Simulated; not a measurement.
# V_O in MgO (Fm-3m), charge +1

One charge state (+1) of a vacancy in MgO (Fm-3m), run in a cell of 250 host atoms with 1 O taken out.

Program: an electronic-structure code. Level of theory: plane-wave PAW DFT, PBEsol; relaxation and single points of a defect supercell at fixed charge in a uniform background. Results are calculated unless marked as measured.

### 1. The starting structure

The cell holds 249 atoms: 125 Mg and 124 O. Its edges and angles: a = 14.902 Å, b = 14.902 Å, c = 14.902 Å, α = 60.0°, β = 60.0°, γ = 60.0°. It derives from MgO (space group Fm-3m). Nearest the centre at fractional (0.500, 0.500, 0.500): Mg174 at 2.11 Å, Mg176 at 2.11 Å, Mg134 at 2.11 Å, Mg136 at 2.11 Å, Mg126 at 2.11 Å, Mg184 at 2.11 Å, O127 at 2.98 Å, O135 at 2.98 Å. The cell carries charge +1.

Screening for the image-charge correction: ε∞ = 3.24, ε0 = 10.37, computed on the host (DFPT, PBEsol).

The cell's shortest repeat is 14.9 Å.

The total moment is held at 1 μB.

### 2. Relaxing the atoms, PBEsol

Each atom starts 0.04 Å or so off its site in a random direction: a symmetric start keeps its symmetry, and would miss off-centre moves and Jahn–Teller distortions. Forces are taken at the zone centre alone. The cell holds 1 electron fewer than the neutral one, with a uniform background that keeps it neutral on the whole. The electron count is odd, so at least one spin is unpaired; this run locks the moment at 1 μB.

Input file qp1_M1.relax/input.yaml:

```yaml
crystal:
  lattice:
    - [0.0, 2.10743285, 2.10743285]
    - [2.10743285, 0.0, 2.10743285]
    - [2.10743285, 2.10743285, 0.0]
  atoms:
    - { symbol: Mg, position: [0.0, 0.0, 0.0] }
    - { symbol: O, position: [0.5, 0.5, 0.5] }
  supercell: [5, 5, 5]
  defects: [{ vacancy: 125 }]
total_charge: 1
basis:
  ecutwfc: 420
  xc_grid: 2
hamiltonian:
  xc: pbesol
  pseudopotentials: { kind: paw, paw: { folder: soft_1 }, xc_functional: pbe }
kpoints:
  mp_grid: { grid: [1, 1, 1] }
magnetization:
  spin_polarized: true
  initial_magnetization: 1
  spin_locking: { lock_magnetization: hard }
scf:
  occupations: { method: fixed }
  max_iter: 100
output:
  forces: true
  charged_corrections:
    epsilon: 3.24
    static_epsilon: 10.37
    defect_position: [0.5, 0.5, 0.5]
relax:
  f_tol: 0.02
  max_steps: 60
  random_displacement: { amplitude: 0.04, seed: 8816 }
checkpoint:
  write: "../qp1_M1.relax.run"
  compress: false
  write_wavefunctions: true
  write_every: 100000
```

Launch:

```sh
dft run input.yaml --threads 32 --pin off --max-ram 84787MiB --backend cuda --events-out ev --progress --plain --runs-dir out --max-vram 78GiB
```

Numbers of over 12 decimals in the logs are rounded to 6 here.

The log of the run:

```text
[... repeated set-up lines and file paths are left out, and long positions are rounded to six places ...]
Engine: dft, aarch64-unknown-linux-gnu
Pseudopotentials: kind: paw
Pseudopotential: Mg, paw, valence charge 10, recommended cutoff 420 eV (normal), soft_1/Mg.paw
Pseudopotential: O, paw, valence charge 6, recommended cutoff 420 eV (normal), soft_1/O.paw
Functional definition: PBEsol
  exchange = pbesol_x
  correlation = pbesol_c
[...]
Crystal: 249 atoms, lattice volume = 2339.921 Å³
Basis set: ecut = 420 eV, 45767 PW (Γ), exchange–correlation on 200×200×200 points (8 copies of the dense FFT grid, shifted against one another)
Bands: 1246, of which v1, the nominal top of the filled ones, is band 997 counted from 1 (996 counted from 0)
Symmetry: 1 space group operations
k-points: 1
Non-local potential: Mg, projectors of the file, l = 0: 3, l = 1: 2, l = 2: 1
Non-local potential: O, projectors of the file, l = 0: 2, l = 1: 2, l = 2: 1
PAW form: soft (Blöchl's): semilocal exchange-correlation on the pseudo side does not see the compensation charge
PAW frozen core: Mg, regenerated for the run's functional, and the local potential with it (the file was generated under x = pbe(κ = 0.804, μ = 0.219515), c = pbe(β = 0.066725))
PAW frozen core: O, regenerated for the run's functional, and the local potential with it (the file was generated under x = pbe(κ = 0.804, μ = 0.219515), c = pbe(β = 0.066725))
PAW one-centre angular grid: Mg, 110 points (default); XC on 64 Gauss nodes
PAW one-centre angular grid: O, 110 points (default); XC on 64 Gauss nodes
Initial density: superposition of atomic densities (chi_scale 0.1, normalization cell, long waves kept (reshape's long-wave potential 0.37 eV rms))
Starting moments: Σ|m| = 1 μB on 249 of 249 sites
Initial wavefunctions: pseudopotential atomic-orbital guess
[...]
Functional: x = pbesol(κ = 0.804, μ = 0.123457), c = pbesol(β = 0.046)
SCF iter   1: F=—  HF=-308927.795747 eV  |Δ(HF+E_count)|=         —  Δρ=3.66e-2 (↑3.58e-2 ↓3.66e-2)  dr2=6.22e1  dr2_m=6.54e-2  M=1.000 μB ∫|m|=1.064 μB  Hψ=8580
preconditioner: auto → Resta (q_TF=auto, 2.656 Å⁻¹)  ε∞=3.4  [insulator: Δε(μ)=0.148 eV  Ē_g=15.588 eV  n_scr=724 (ndim 8)  ℏωp=24.2 eV  f_vac=0.000  ε∞_Penn≈3.4]
spin=Collinear: Resta preconditioning applied to the charge; magnetization (m = ρ↑ − ρ↓) channel mixes plain (no charge-response kernel on spin).
SCF iter   2: F=—  HF=-308923.426304 eV  |Δ(HF+E_count)|=    4.37e0  Δρ=2.50e-2 (↑2.45e-2 ↓2.50e-2)  dr2=3.16e1  dr2_m=3.73e-2  M=1.000 μB ∫|m|=1.061 μB  Hψ=2669
[...]
SCF iter   8: F=-308926.093205 eV  HF=-308926.093202 eV  |Δ(HF+E_count)|=   3.84e-5  Δρ=1.05e-5 (↑1.04e-5 ↓1.05e-5)  dr2=5.34e-6  dr2_m=6.68e-9  M=1.000 μB ∫|m|=1.055 μB  Hψ=6468
SCF 1 converged in 8 iterations: F = -308926.093205 eV  dr2 = 5.34e-6
  greatest PAW one-centre occupation: 1.000 electrons in one spin orbital (limit 2), on the Mg atom at site 225 (counted from 0), in its partial waves of l = 0
relax step   1: F+E_penalty+E_count = -308926.09320481 eV  Δ(F+E_penalty+E_count) = +0.000e0 eV  max|allowed force component| = 2.425e0 eV/Å  Δτ_max = 0.0000 Å  (8 SCF iters, dr2 threshold 1.00e-5 eV, accepted)
[... the SCF cycles and remarks between the steps are left out from here to the last step ...]
relax step   2: F+E_penalty+E_count = -308928.68777097 eV  Δ(F+E_penalty+E_count) = -2.595e0 eV  max|allowed force component| = 6.101e-1 eV/Å  Δτ_max = 0.1457 Å  (6 SCF iters, dr2 threshold 1.00e-4 eV, accepted)
relax step   3: F+E_penalty+E_count = -308929.58731308 eV  Δ(F+E_penalty+E_count) = -8.995e-1 eV  max|allowed force component| = 6.800e-2 eV/Å  Δτ_max = 0.0550 Å  (6 SCF iters, dr2 threshold 2.33e-5 eV, accepted)
[...]
SCF iter   1: F=—  HF=-308929.589617 eV  |Δ(HF+E_count)|=         —  Δρ=1.79e-4 (↑1.66e-4 ↓1.79e-4)  dr2=2.84e-3  dr2_m=8.18e-6  M=1.000 μB ∫|m|=1.048 μB  Hψ=5465
[...]
SCF iter   2: F=—  HF=-308929.589341 eV  |Δ(HF+E_count)|=   2.76e-4  Δρ=1.27e-4 (↑1.18e-4 ↓1.27e-4)  dr2=1.40e-3  dr2_m=4.20e-6  M=1.000 μB ∫|m|=1.048 μB  Hψ=3536
SCF iter   3: F=—  HF=-308929.589078 eV  |Δ(HF+E_count)|=   2.63e-4  Δρ=2.27e-5 (↑2.14e-5 ↓2.27e-5)  dr2=3.17e-5  dr2_m=6.93e-8  M=1.000 μB ∫|m|=1.048 μB  Hψ=3757
SCF iter   4: F=—  HF=-308929.592265 eV  |Δ(HF+E_count)|=   3.19e-3  Δρ=7.26e-6 (↑6.96e-6 ↓7.26e-6)  dr2=2.98e-6  dr2_m=2.60e-8  M=1.000 μB ∫|m|=1.048 μB  Hψ=3749
SCF iter   5: F=—  HF=-308929.592266 eV  |Δ(HF+E_count)|=   7.49e-7  Δρ=2.01e-6 (↑1.85e-6 ↓2.01e-6)  dr2=2.79e-7  dr2_m=1.68e-9  M=1.000 μB ∫|m|=1.048 μB  Hψ=4000
SCF iter   6: F=-308929.592266 eV  HF=-308929.592266 eV  |Δ(HF+E_count)|=   3.67e-8  Δρ=7.55e-7 (↑7.27e-7 ↓7.55e-7)  dr2=4.32e-8  dr2_m=3.89e-10  M=1.000 μB ∫|m|=1.048 μB  Hψ=6486
SCF 4 converged in 6 iterations: F = -308929.592266 eV  dr2 = 4.32e-8
relax step   4: F+E_penalty+E_count = -308929.59226607 eV  Δ(F+E_penalty+E_count) = -4.953e-3 eV  max|allowed force component| = 7.445e-3 eV/Å  Δτ_max = 0.0083 Å  (6 SCF iters, accepted)
[...]
NSCF: frozen V_eff on 1 k-points
the search or the solves at the SCF's close seem to have found levels that the self-consistency loop had missed (the run counts 20). By its estimate they hold under 1e-12 electrons; where the run keeps them, the occupations were computed again with them
SCF converged after 6 iterations
Stability checked in part: among states of this total moment the steps that led to this state did not find it unstable. No probe was made; neither looks for a lower state of another moment (fixed_total_moment; see scf.lower_state_search)
Magnetization: 1.0000 μB (997.0000 up, 996.0000 down)
Absolute magnetization: 1.0415 μB (∫|ρ↑−ρ↓|, with the PAW one-centre terms)
Spin contamination: 0.0022 ħ² per cell (⟨S²⟩ above its minimum at these occupations)
Per-site moments (μB) at R_I (Å): [(4.9778365630864505e-6, 0.869029), (1.3060209940593507e-5, 0.867813), (8.186338679468055e-6, 0.868855), [... 6 left out ...]
Free energy (F): -308929.592266 eV
Harris-Foulkes:  -308929.592266 eV  (|F-HF|=2.14e-8)
Internal energy: -308929.592266 eV  (E = F + TS)
E sigma→0 (E₀):  -308929.592266 eV
Fermi energy:    9.748699 (↑ 9.748699, ↓ 7.882648) eV
--- Per-component energies (eV) ---
  E_band       = -36774.019311
  E_kinetic    = 30154.244087
  E_local      = -212253.566273  (includes V_loc(G=0)·N_el)
  E_nonlocal   = 30900.940744
  E_hartree    = 70416.542666
  E_xc         = -12338.587752
  E_vxc        = -15893.387697  (∫ρ·V_xc dr)
  E_paw        = -55628.302066  (= ΣΔE_a)
  E_vpaw       = -10515.415188  (= ΣTr[D̂ρ^β])
  E_aug_tail   = 0.090450  (compensation charges beyond the density's cutoff)
  E_ewald      = -160192.687614
  E_core_change = 11.733492  (= ΣΔE_core)
  E_smearing   = -0.000000  (= −TS)
  E_closure    = 0.000000  (closes the sum)
  E_deformation_potential = 18.199933  (in the stress; not in F)
  Σ components = -308929.592266   (vs F -308929.592266, Δ=0.00e0)
--- Forces (eV/Å), atoms counted from 1 ---
  atom   1  Mg    -0.00037680     0.00024481    -0.00003003
  atom   2  O      0.00107685     0.00107658     0.00125303
  [... 4 atoms left out ...]
  [... 243 more lines of this table ...]
  max |Σ_I F_I| component: 8.26e-5 eV/Å
--- Charged-cell corrections in eV (Makov–Payne, q = +1.000 e, ε = 10.370) ---
  F (periodic)     = -308929.592266  (uncorrected; the corrections below are reported, never added to it)
  E_corr1          = +0.151048  (monopole, q²α_M/2εL)
  F Makov-Payne    = -308929.441218  (F + E_corr1; no measured alignment; for a localised charge, not one spread in a band: unchecked)
  no potential alignment in this run, which stands beside a crystal: run the host's input off dft write-host-input, and read the two finished runs by dft place-levels (neither reads a slab, a wire or a sheet, whose cell leaves a vacuum)
--- Band table (eV) ---
  k-point 0 ↑: bands = ["-64.2866", "-64.2852", "-64.2850", "-64.2850", "-64.2843", "-64.2842", "-64.0082", "-64.0077", "-64.0077", [... rest cut ...]
  k-point 0 ↓: bands = ["-64.2782", "-64.2768", "-64.2767", "-64.2766", "-64.2760", "-64.2759", "-64.0080", "-64.0075", "-64.0075", [... rest cut ...]
--- Relaxed structure (4 steps of the walk, 4 accepted, 0 SCFs on fresh bases) ---
  F+E_penalty+E_count = -308929.59226607 eV   max|allowed force component| = 7.445e-3 eV/Å
  atoms:
    - { symbol: Mg, position: [-7.949956587351949e-5, 5.988220538687227e-5, 5.144391268397469e-5] }
    - { symbol: O, position: [0.099921, 0.100053, 0.100048] }
    [... 4 atoms left out ...]
  [... 243 more lines of this table ...]
```

Wall time 10 s (1 × NVIDIA GB200 with 32 threads of Arm Neoverse V2, shared host); peak memory 4.5 GiB; 39 s of CPU time.

Step by step:

| step | energy less that of the first step (eV) | largest force component (eV/Å) |
| --- | --- | --- |
| 1 | 0.0000 | 2.4250 |
| 2 | -2.5946 | 0.6101 |
| 3 | -3.4941 | 0.0680 |
| 4 | -3.4991 | 0.0074 |

The atoms that moved most (Å, from the sites as typed, ahead of the random displacement):

| atom | dx | dy | dz | length |
| --- | --- | --- | --- | --- |
| Mg176 | 0.000 | 0.107 | 0.000 | 0.107 |
| Mg136 | 0.107 | 0.000 | 0.000 | 0.107 |
| Mg126 | 0.000 | 0.000 | -0.107 | 0.107 |
| Mg184 | 0.000 | 0.000 | 0.107 | 0.107 |
| Mg174 | -0.106 | 0.000 | 0.000 | 0.106 |
| Mg134 | 0.000 | -0.106 | 0.000 | 0.106 |
| O118 | 0.000 | -0.021 | 0.021 | 0.030 |
| O173 | 0.021 | 0.000 | -0.021 | 0.030 |

The largest force component ends at 0.0074 eV/Å, within the tolerance of 0.02 eV/Å. The energy fell by 3.50 eV, counted from the randomly displaced start.

The atoms nearest to the centre after the run:

| atom | distance (Å) |
| --- | --- |
| Mg174 | 2.213 |
| Mg176 | 2.214 |
| Mg184 | 2.214 |
| Mg134 | 2.214 |
| Mg126 | 2.214 |
| Mg136 | 2.215 |
| O165 | 2.949 |
| O173 | 2.949 |
| O116 | 2.950 |
| O124 | 2.950 |
| O175 | 2.950 |
| O118 | 2.950 |
| O133 | 2.950 |
| O76 | 2.951 |
| O127 | 2.951 |
| O135 | 2.951 |

### 3. Single point

Input file qp1_M1.gamma/input.yaml:

```yaml
crystal:
  checkpoint: "../qp1_M1.relax.run"
  host: checkpoint
total_charge: 1
basis:
  ecutwfc: 420
  xc_grid: 2
hamiltonian:
  xc: pbesol
  pseudopotentials: { kind: paw, paw: { folder: soft_1 }, xc_functional: pbe }
kpoints:
  mp_grid: { grid: [1, 1, 1] }
magnetization:
  spin_polarized: true
  initial_magnetization: 1
  spin_locking: { lock_magnetization: hard }
scf:
  occupations: { method: fixed }
  max_iter: 100
output:
  forces: true
  charged_corrections:
    epsilon: 3.24
    static_epsilon: 10.37
    defect_position: [0.5, 0.5, 0.5]
  eigenvalues: true
checkpoint:
  read: "../qp1_M1.relax.run"
  write: "../qp1_M1.gamma.run"
  compress: false
  write_wavefunctions: false
  write_every: 100000
```

The log of the run:

```text
[...]
Warning: the atoms were moved onto the symmetric positions of the space group found under crystal.symmetry.tolerance 1.0e-5 (fractional; [...]
Warning: at least one further symmetry operation maps every atom of the structure, as the run holds it, onto an atom to within 2.03e-5 (fractional), and is not used: no operation is sought that the atoms, as the run holds them, miss by more than 2.00e-5, [...]
Warning: 24 further operations each map every atom onto an atom to within the bar at which the run's group was sought, crystal.symmetry.tolerance = 1.0e-5 (fractional) or twice it, and were not used: together with those that the run uses (4 unitary) they do [...]
Warning: checkpoint.read: the run can stay near the saved state's solution: 225 site(s) moved relative to the saved geometry (max |Δs| = 8.218e-6 fractional); [...]
crystal.checkpoint: the structure is that of <dir>, a `relax` run, at its step 4: its result, under pbesol at a charge of 1 e; 249 atoms read, 0 with a starting moment; crystal.structure_sha256 for this input is
[...]
device memory: the entry about to start is reckoned to put 14.4 GiB on a device that reports 148.4 GiB free (of which the cap on the GPU budget leaves the run 78.0 GiB)
GPU FFT provider: cuFFT
GPU libraries: cuBLAS 13.8.1, cuFFT 12.4.0, cuSOLVER 12.3.2
GPU matrix products: emulated (plane waves: as basis.precision tells), large ones in fixed point in workspaces of 1.00 GiB
Crystal: 249 atoms, lattice volume = 2339.921 Å³
Basis set: ecut = 420 eV, 45767 PW (Γ), exchange–correlation on 200×200×200 points (8 copies of the dense FFT grid, shifted against one another)
Bands: 1246, of which v1, the nominal top of the filled ones, is band 997 counted from 1 (996 counted from 0)
Symmetry: 4 space group operations
[...]
k-points: 1
[...]
Starting moments: Σ|m| = 1 μB on 249 of 249 sites; this step starts from the density that it was given
[...]
GPU buffer pool allocated for 1000000 grid points (all kernels)
GPU transforms: local potential and band sums: pruned to the plane-wave sphere, on 100×100×100
[...]
iter 1 solved again at ethr=1.06e-7 eV; its pass at ethr=3.10e-3 eV (dr2=2.11e-3 eV) is discarded
SCF iter   1: F=—  HF=-308929.589118 eV  |Δ(HF+E_count)|=         —  Δρ=9.75e-7 (↑9.51e-7 ↓9.75e-7)  dr2=4.89e-8  dr2_m=1.54e-9  M=1.000 μB ∫|m|=1.048 μB  Hψ=14580
eigensolver tolerance schedule: the retry pair's looser diagonalisation over-reported the residual by 43047.35 of it (diagonalisation noise at an unbounded share of the residual, at the tolerance the schedule requests for it); [...]
[...]
SCF iter   2: F=—  HF=-308929.592269 eV  |Δ(HF+E_count)|=   3.15e-3  Δρ=4.61e-7 (↑4.43e-7 ↓4.61e-7)  dr2=1.49e-8  dr2_m=8.12e-10  M=1.000 μB ∫|m|=1.048 μB  Hψ=17678
SCF iter   3: F=-308929.592269 eV  HF=-308929.592269 eV  |Δ(HF+E_count)|=  1.16e-10  Δρ=2.96e-7 (↑2.80e-7 ↓2.96e-7)  dr2=7.21e-9  dr2_m=4.24e-10  M=1.000 μB ∫|m|=1.048 μB  Hψ=4880
SCF 1 converged in 3 iterations: F = -308929.592269 eV  dr2 = 7.21e-9
[...]
SCF converged after 3 iterations
Magnetization: 1.0000 μB (997.0000 up, 996.0000 down)
Absolute magnetization: 1.0415 μB (∫|ρ↑−ρ↓|, with the PAW one-centre terms)
[...]
Per-site moments (μB) at R_I (Å): [(4.976375662729912e-6, 0.869030), (1.3067623504562195e-5, 0.867814), (8.186477478679383e-6, 0.868856), [... 6 left out ...]
Free energy (F): -308929.592269 eV
[...]
Internal energy: -308929.592269 eV  (E = F + TS)
E sigma→0 (E₀):  -308929.592269 eV
Fermi energy:    9.748724 (↑ 9.748724, ↓ 7.882649) eV
[...]
--- Forces (eV/Å), atoms counted from 1 ---
  atom   1  Mg    -0.00031056     0.00031056     0.00000000
  atom   2  O      0.00123071     0.00115193     0.00088459
  [... 4 atoms left out ...]
  [... 243 more lines of this table ...]
  max |Σ_I F_I| component: 4.68e-5 eV/Å
--- Charged-cell corrections in eV (Makov–Payne, q = +1.000 e, ε = 3.240 of the electrons, 10.370 with the ions) ---
[...]
E_corr1          = +0.483448  (monopole, q²α_M/2εL)
  F Makov-Payne    = n/a  (the rows are of the electrons' constant alone; dft place-levels tells what screens the charge)
[...]
--- Band table (eV) ---
[...]
```

It took 3.8 s on 1 × NVIDIA GB200 with 32 threads; peak memory 1.6 GiB; 9.3 s of CPU time.

In the SCF lines HF is the Harris–Foulkes energy and dr2 the Hartree energy of the density residual, in eV; the loop may stop once dr2 is under the threshold and the program's other checks hold. Hψ counts applications of the Hamiltonian.

The largest moments in the atoms' spheres: O86 0.02, O175 0.02, O118 0.02, O116 0.02, O173 0.02, O133 0.02 μB.

(Part 1 of 2 ends here.)

[Logs are printed without paths, hosts, clocks, repeated set-up lines and the standing remarks that a program may print on its own settings, such as how far it seeks lower states.]

[Hosts, paths, dates, database ids (printed as entryN), source tags and the programs' standing remarks are cut or masked in the printed files.]

[A defect's name tells the site on which it was built; relaxed atoms can leave that site.]

[For some hosts the program warned that the k-mesh of the response run may be too coarse for force constants and the static dielectric constant; such warnings are not shown here.]
